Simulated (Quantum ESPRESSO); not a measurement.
## ZnS: electronic free energy of the static lattice less the lowest against volume, fitted and tested on a withheld row

The database entry behind the starting cell differs from later determinations by our own check (about 0.1 % short), so it need not match the best structure at ambient conditions.

System: ZnS, 1 Zn and 1 S in the cell, space group F-43m. From the study “ZnS (F-43m): from Born charge to LO-TO splitting”.

Method: DFT PBE, scalar-relativistic, plane waves, PseudoDojo norm-conserving pseudopotentials (Quantum ESPRESSO 7.5). Settings shared by all rows: cutoff 92 Ry, 12×12×12 k-mesh, fixed occupations, SCF threshold 1.00e-12 Ry.

Each row is one run; the cell is scaled evenly and the fractional positions agree within 0.0002.

The table, with one value held back (times on 8 MPI ranks of Arm Neoverse V2, shared host):

```csv
volume (Å³/atom),electronic free energy of the static lattice less the lowest (meV/atom),time
19,17.39,11 s
19.607,?,11 s
20.213,0.00,11 s
20.82,3.69,11 s
21.426,14.06,11 s
```

Fit the rows given and predict the electronic free energy of the static lattice less the lowest at volume = 19.607 Å³/atom.

**Law.** Energy against volume follows the Birch–Murnaghan form, which is a polynomial in the Eulerian strain: second order (which fixes B′ at 4), a parabola in t = (V/20.213)^(−2/3) − 1. In symbols, E = c0 + c1 t + c2 t², with electronic free energy of the static lattice less the lowest in meV/atom.

**Fit.** Least squares on 4 rows gives c0 = 0.0081556, c1 = 2.3427 and c2 = 9740.85.

```csv
volume (Å³/atom),t,computed,fit,computed − fit
19,0.042121,17.39,17.389,0.001
20.213,0,0.00,0.008,-0.008
20.82,-0.019532,3.69,3.679,0.011
21.426,-0.038108,14.06,14.065,-0.005
```

The slope vanishes at t = -1.20e-4, so the minimum lies at V = 20.213 × (1 + t)^(−3/2) = 20.22 Å³/atom. There B = V d²E/dV² = (4/9)(1 + t)² (d²E/dt²) / V = 68.6 GPa.

**Prediction.** At volume = 19.607 Å³/atom, t = 0.0205, so the law predicts 4.150 meV/atom. The computed value is 4.12 meV/atom, 0.030 below the prediction. The row lies between fitted rows, so this is an interpolation.

[Host names and launcher messages were left out of these logs when they were recorded.]

[Logs are printed without paths, hosts, clocks, repeated set-up lines and the standing remarks that a program may print on its own settings, such as how far it seeks lower states.]

[Hosts, paths, dates, database ids (printed as entryN), source tags and the programs' standing remarks are cut or masked in the printed files.]
